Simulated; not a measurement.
# TiC (Fm-3m): pressure against volume, fitted and tested on a withheld row

The database entry behind the starting cell differs from later determinations by our own check (0.1 to 0.3 % short, probably kX units), so it need not match the best structure at ambient conditions.

System: TiC (Fm-3m), 1 C and 1 Ti in the cell. From the study “TiC (Fm-3m): zone-centre modes under pressure”.

Method: DFT LDA, scalar-relativistic, plane waves, PAW; PAW set soft_1. Settings shared by all rows: cutoff 420 eV. The PAW files were made for PBE; the program adapts parts of them to the functional of the run, but their partial waves stay those of PBE, an approximation that was not tested in this session. Only the zone centre was solved, so an instability at another wavevector cannot show here.

Each row is one cell with its response, relaxed at fixed volume as far as symmetry leaves anything free; energies are extrapolated to zero smearing, and E0 is that at rest; shape and atoms are relaxed in each cell where symmetry leaves them free; all runs use 16×16×16 k points and Methfessel-Paxton smearing of 0.2 eV.

Computed values, one withheld:

| volume (Å³/atom) | pressure (GPa) |
| --- | --- |
| 8.7023 | 36.65 |
| 8.8957 | 27.77 |
| 9.0891 | 19.75 |
| 9.2825 | ? |
| 9.4758 | 5.93 |
| 9.5725 | 2.89 |
| 9.6692 | -0.01 |
| 9.8626 | -5.38 |
| 10.056 | -10.24 |
| 10.249 | -14.63 |

Q: What pressure should the row at volume = 9.2825 Å³/atom hold? Fit a suitable law to the other rows.

**Law.** The bulk modulus is B = −dP/d ln V, and it changes with volume, so the pressure is fitted as a parabola in u = ln(V/9.5725). In symbols, P = c0 + c1 u + c2 u², with pressure in GPa.

**Fit.** Least squares on 9 rows gives c0 = 2.871, c1 = -296.299 and c2 = 600.835.

| volume (Å³/atom) | u | computed | fit | computed − fit |
| --- | --- | --- | --- | --- |
| 8.7023 | -0.095307 | 36.65 | 36.568 | 0.082 |
| 8.8957 | -0.073326 | 27.77 | 27.828 | -0.058 |
| 9.0891 | -0.051819 | 19.75 | 19.838 | -0.088 |
| 9.4758 | -0.010153 | 5.93 | 5.941 | -0.011 |
| 9.5725 | 0 | 2.89 | 2.871 | 0.019 |
| 9.6692 | 0.010051 | -0.01 | -0.046 | 0.036 |
| 9.8626 | 0.029855 | -5.38 | -5.440 | 0.060 |
| 10.056 | 0.049275 | -10.24 | -10.270 | 0.030 |
| 10.249 | 0.068286 | -14.63 | -14.560 | -0.070 |

At V = 9.5725, where u = 0, the slope gives B = −dP/d ln V = 296 GPa. The fit crosses zero pressure at u = 0.00989, V = 9.668 Å³/atom.

**Prediction.** At volume = 9.2825 Å³/atom, u = -0.030763, so the law predicts 12.555 GPa. The computed value is 12.49 GPa, 0.065 below the prediction (0.5 % of it). The row lies between fitted rows, so this is an interpolation. The miss is about equal to the rms residual of the fit, 0.057.

Measured cost of this study's runs, whether or not they are used above (LDA, TiC, 2 atoms, cutoff 420 eV), all on 4 threads of AMD EPYC 7B13 (Zen 3), shared host:

| run | k-mesh | runs | wall time |
| --- | --- | --- | --- |
| cell relaxation | 8×8×8 | 1 | 1.1 s |
| cell relaxation | 16×16×16 | 2 | 1.4 to 1.6 s each |
| DFPT phonons | 16×16×16 | 10 | 4.9 to 6 s each |
| SCF | 16×16×16 | 9 | 0.62 to 0.75 s each |

[Hosts, paths, dates, database ids (printed as entryN), source tags and the programs' standing remarks are cut or masked in the printed files.]
